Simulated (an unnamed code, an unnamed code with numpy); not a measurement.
# CaS (Oldhamite): band edges, effective masses and transport, part 2 of 2

Wanted: the gap, valleys, effective masses and constant-relaxation-time transport of CaS (Oldhamite).

unnamed code; DFT PBE, scalar-relativistic, plane waves, PseudoDojo norm-conserving pseudopotentials.

So far, gap on the ground-state mesh (eV): 2.35 in steps 2, 4 and 5.

The database entry behind the starting cell differs from later determinations by our own check (0.1 to 0.3 % short, probably kX units), so it need not match the best structure at ambient conditions.

## 6. Transport from the interpolated bands

Boltzmann transport with one relaxation time: doping only moves the chemical potential, and τ drops out of the Seebeck and Hall coefficients.

This step: DFT PBE, scalar-relativistic, plane waves, PseudoDojo norm-conserving pseudopotentials (unnamed code with numpy post-processing).

Numbers from this step:

| Property | Result |
| --- | --- |
| hole density-of-states mass at 300 K | 1.67 m_e, all valleys |
| electron density-of-states mass at 300 K | 1.06 m_e, all valleys; rough where light |
| gap used | 2.354 eV |

Rigid bands, constant relaxation time; rows that the mesh does not resolve are left out; x, y and z agree. Transport, by row, the first 40 of 48 rows:

```
T (K)  doping (cm^-3, + holes)  mu - E_VBM (eV)  S x (uV/K)  sigma/tau x (1/(Ω m s))  kappa_e/tau x (W/(m K s))  S² sigma/tau x (W/(m K² s))  R_H, B along z (cm³/C)  Lorenz number (1e-8 V²/K²)  conductivity mass (m_e)  minority/majority carriers  mean S with tau ~ 1/DOS (uV/K)
  300                 -1.00e21            2.671       -33.5                  5.91e19                    4.22e14                      6.63e10                 -0.0055                        2.38                    0.477                    7.10e-47                           -19.6
  300                 -3.00e20            2.498       -72.3                  1.85e19                    1.25e14                      9.68e10                 -0.0183                        2.25                    0.456                    2.00e-43                           -48.1
  300                 -1.00e20            2.417      -131.6                  6.33e18                    3.94e13                      1.10e11                 -0.0549                        2.07                    0.445                    1.30e-41                           -94.6
  300                 -3.00e19            2.366      -218.2                  1.92e18                    1.12e13                      9.16e10                  -0.183                        1.94                    0.439                    3.20e-40                          -173.5
  300                 -1.00e19            2.331      -307.1                  6.45e17                    3.66e12                      6.09e10                  -0.548                        1.89                    0.437                    3.70e-39                          -259.1
  300                 -3.00e18            2.298      -408.8                  1.94e17                    1.09e12                      3.24e10                   -1.83                        1.87                    0.436                    4.50e-38                          -359.3
  300                 -1.00e18            2.269      -502.8                  6.47e16                    3.63e11                      1.64e10                   -5.48                        1.87                    0.435                    4.10e-37                          -452.9
  300                 -1.00e17            2.209        -701                  6.47e15                    3.62e10                       3.18e9                   -54.8                        1.86                    0.435                    4.20e-35                          -650.8
  300                  1.00e17           0.1626       761.3                  3.23e15                    1.82e10                       1.87e9                    81.4                        1.88                    0.872                    4.20e-35                           706.5
  300                  1.00e18            0.103         563                  3.23e16                    1.82e11                      1.02e10                    8.14                        1.88                    0.872                    4.20e-37                           508.3
  300                  3.00e18           0.0743       468.7                  9.69e16                    5.46e11                      2.13e10                    2.71                        1.88                    0.872                    4.60e-38                           414.2
  300                  1.00e19            0.042       366.1                  3.22e17                    1.83e12                      4.32e10                   0.814                        1.89                    0.874                    3.90e-39                           312.5
  300                  3.00e19           0.0105       274.7                  9.63e17                    5.52e12                      7.27e10                   0.271                        1.91                    0.878                    3.90e-40                           223.3
  300                  1.00e20          -0.0309         181                  3.17e18                    1.88e13                      1.04e11                   0.081                        1.98                    0.889                    2.30e-41                           135.7
  300                  3.00e20          -0.0861       108.6                  9.24e18                    5.83e13                      1.09e11                  0.0268                        2.11                    0.915                    9.30e-43                            73.2
  300                  1.00e21           -0.193        53.9                  2.82e19                    1.96e14                      8.20e10                 0.00805                        2.31                    0.998                    4.40e-45                            27.4
  600                 -1.00e21            2.665       -65.5                  5.85e19                    7.87e14                      2.51e11                 -0.0055                        2.24                    0.482                    6.90e-24                           -40.2
  600                 -3.00e20            2.483      -129.7                  1.83e19                    2.26e14                      3.08e11                 -0.0183                        2.06                    0.461                    7.80e-22                           -93.8
  600                 -1.00e20            2.386        -208                  6.21e18                    7.21e13                      2.69e11                 -0.0549                        1.94                    0.454                    1.50e-20                            -164
  600                 -3.00e19            2.309        -305                  1.88e18                    2.12e13                      1.75e11                  -0.183                        1.88                     0.45                    2.20e-19                          -257.1
  600                 -1.00e19            2.248      -397.6                  6.27e17                    7.00e12                      9.92e10                  -0.549                        1.86                    0.449                    2.20e-18                          -348.5
  600                 -3.00e18            2.184      -500.7                  1.88e17                    2.10e12                      4.72e10                   -1.83                        1.85                    0.449                    2.50e-17                            -451
  600                 -1.00e18            2.127      -595.1                  6.28e16                    6.98e11                      2.22e10                   -5.49                        1.85                    0.449                    2.30e-16                          -545.3
  600                 -1.00e17            2.008      -793.5                  6.28e15                    6.98e10                       3.95e9                   -54.9                        1.85                    0.449                    2.30e-14                          -743.6
  600                  1.00e17           0.3834       855.7                  3.03e15                    3.32e10                       2.22e9                    81.1                        1.82                    0.929                    2.30e-14                           800.1
  600                  1.00e18           0.2643       657.3                  3.03e16                    3.32e11                      1.31e10                    8.11                        1.82                    0.929                    2.30e-16                           601.8
  600                  3.00e18           0.2073       562.7                  9.10e16                    9.96e11                      2.88e10                     2.7                        1.82                    0.929                    2.50e-17                           507.3
  600                  1.00e19           0.1443       459.4                  3.03e17                    3.32e12                      6.39e10                   0.811                        1.83                     0.93                    2.20e-18                           404.1
  600                  3.00e19           0.0855       365.8                  9.07e17                    9.99e12                      1.21e11                    0.27                        1.84                    0.932                    2.40e-19                           311.1
  600                  1.00e20           0.0164       265.6                  3.00e18                    3.35e13                      2.11e11                   0.081                        1.87                    0.941                    1.90e-20                           212.8
  600                  3.00e20          -0.0592       180.2                  8.78e18                    1.02e14                      2.85e11                   0.027                        1.94                    0.963                    1.40e-21                           131.2
  600                  1.00e21          -0.1789       102.8                  2.72e19                    3.45e14                      2.88e11                 0.00814                        2.12                     1.04                    4.30e-23                            58.8
  900                 -1.00e21            2.653       -94.5                  5.76e19                    1.10e15                      5.15e11                -0.00551                        2.13                    0.489                    4.60e-16                           -60.8
  900                 -3.00e20            2.456        -172                  1.80e19                    3.17e14                      5.33e11                 -0.0184                        1.95                    0.469                    1.90e-14                          -130.3
  900                 -1.00e20            2.338      -257.1                  6.09e18                    1.03e14                      4.03e11                  -0.055                        1.87                    0.463                    2.60e-13                          -210.6
  900                 -3.00e19            2.233      -357.2                  1.84e18                    3.05e13                      2.34e11                  -0.183                        1.84                     0.46                    3.40e-12                          -308.4
  900                 -1.00e19            2.145      -450.8                  6.13e17                    1.01e13                      1.25e11                   -0.55                        1.83                     0.46                    3.20e-11                          -401.3
  900                 -3.00e18             2.05      -554.2                  1.84e17                    3.03e12                      5.65e10                   -1.83                        1.83                    0.459                    3.60e-10                          -504.4
  900                 -1.00e18            1.964      -648.7                  6.14e16                    1.01e12                      2.58e10                    -5.5                        1.83                    0.459                     3.30e-9                          -598.9
  900                 -1.00e17            1.786      -847.1                  6.14e15                    1.01e11                       4.40e9                     -55                        1.83                    0.459                     3.30e-7                          -797.3
```

Mean of the diagonal. Seebeck coefficient against p-type doping:

```
p-type doping (cm^-3)  300 K (μV/K)  600 K (μV/K)  900 K (μV/K)
               1.0e17           761           856           912
               1.0e18           563           657           714
               3.0e18           469           563           619
               1.0e19           366           459           516
               3.0e19           275           366           422
               1.0e20           181           266           320
               3.0e20           109           180           231
               1.0e21          53.9           103           144
```

The density of states has structure finer than the step of the table below, so its rows give means over 0.2 eV, whole bins alone (the curve runs from -1.5 to 3.84 eV). Peaks (eV: height): -1.14: 11.7.

Table of density of states by energy, zero at the valence-band maximum; means over each step:

```
energy (eV)  density of states (states/eV/cell)
       -1.4                                2.51
       -1.2                                5.55
       -1.0                                4.66
       -0.8                                2.80
       -0.6                                1.36
       -0.4                               0.761
       -0.2                               0.395
        0.0                              0.0754
        0.2                                   0
        0.4                                   0
        0.6                                   0
        0.8                                   0
        1.0                                   0
        1.2                                   0
        1.4                                   0
        1.6                                   0
        1.8                                   0
        2.0                                   0
        2.2                                   0
        2.4                              0.0678
        2.6                               0.191
        2.8                               0.283
        3.0                               0.376
        3.2                               0.463
        3.4                               0.552
        3.6                               0.667
```

Settings: bands on 16×16×16 points, 940 star functions (5 a point), sums on 99×99×99; no shift of the gap.

The thermal density-of-states mass of electrons, 1.1 mₑ, agrees with 1.1 mₑ from the curvature and the valley count.

## 7. Outcome

| Item | Value |
| --- | --- |
| gap | 2.354 eV, indirect |
| valence-band maximum | Γ |
| conduction-band minimum | X |
| electron masses (mₑ) | 0.311, 0.311, 1.42 |
| electron valleys | 3 |
| hole masses along [100], from the top branch down (mₑ) | 1.21, 1.21, 0.227 |
| hole masses along [111], from the top branch down (mₑ) | 0.853, 0.853, 0.27 |
| Seebeck coefficient at 300 K, n-type 1e19 cm⁻³ (x, y, z) | -307, -307, -307 µV/K |
| Seebeck coefficient at 300 K, p-type 1e19 cm⁻³ (x, y, z) | 366, 366, 366 µV/K |

CaS (Oldhamite) has an indirect gap of 2.35 eV at this level, from Γ to X, with conductivity masses of 0.42 mₑ (from the curvature) for electrons and 0.87 mₑ (thermal average) for holes. The conduction valley is strongly anisotropic: its heaviest mass is 4.6 times its lightest. The valence top is 3-fold degenerate, so holes have several branches whose masses depend on direction. At 1e20 cm⁻³ and 300 K the power factor over τ is about equal for electrons and holes. Between 1e17 and 1e18 cm⁻³ the Seebeck coefficient of holes falls by 198 µV/K, the (k/e) ln 10 = 198 µV/K a decade of a non-degenerate gas. Semilocal functionals usually give gaps that are too small, and light masses that are too light along with them. Without spin–orbit coupling the valence top is threefold; the coupling would split off one band and change the heavy-hole masses.

Measured cost of this study's runs, whether or not they are used above (unnamed code, PBE, CaS, 2 atoms, cutoff 925.2 eV), all on 4 threads of Arm Neoverse N1, shared host:

| run | k-mesh | dense mesh | wall time |
| --- | --- | --- | --- |
| SCF | 6×6×6 | – | 0.99 s |
| SCF | 8×8×8 | – | 1.9 s |
| SCF, dense-mesh levels and bands, from a saved state | 8×8×8 | 16×16×16 | 6.7 s |
| SCF and states at listed k-points, from a saved state | 8×8×8 | – | 5 s |

Each time is that of one step. Some steps read the files of earlier runs, which need not all be listed here.

[Launcher and loader lines and one remark on files are left out of these logs.]

[Logs are printed without paths, hosts, clocks, repeated set-up lines and the standing remarks that a program may print on its own settings, such as how far it seeks lower states.]

[Hosts, paths, dates, database ids (printed as entryN), source tags and the programs' standing remarks are cut or masked in the printed files.]
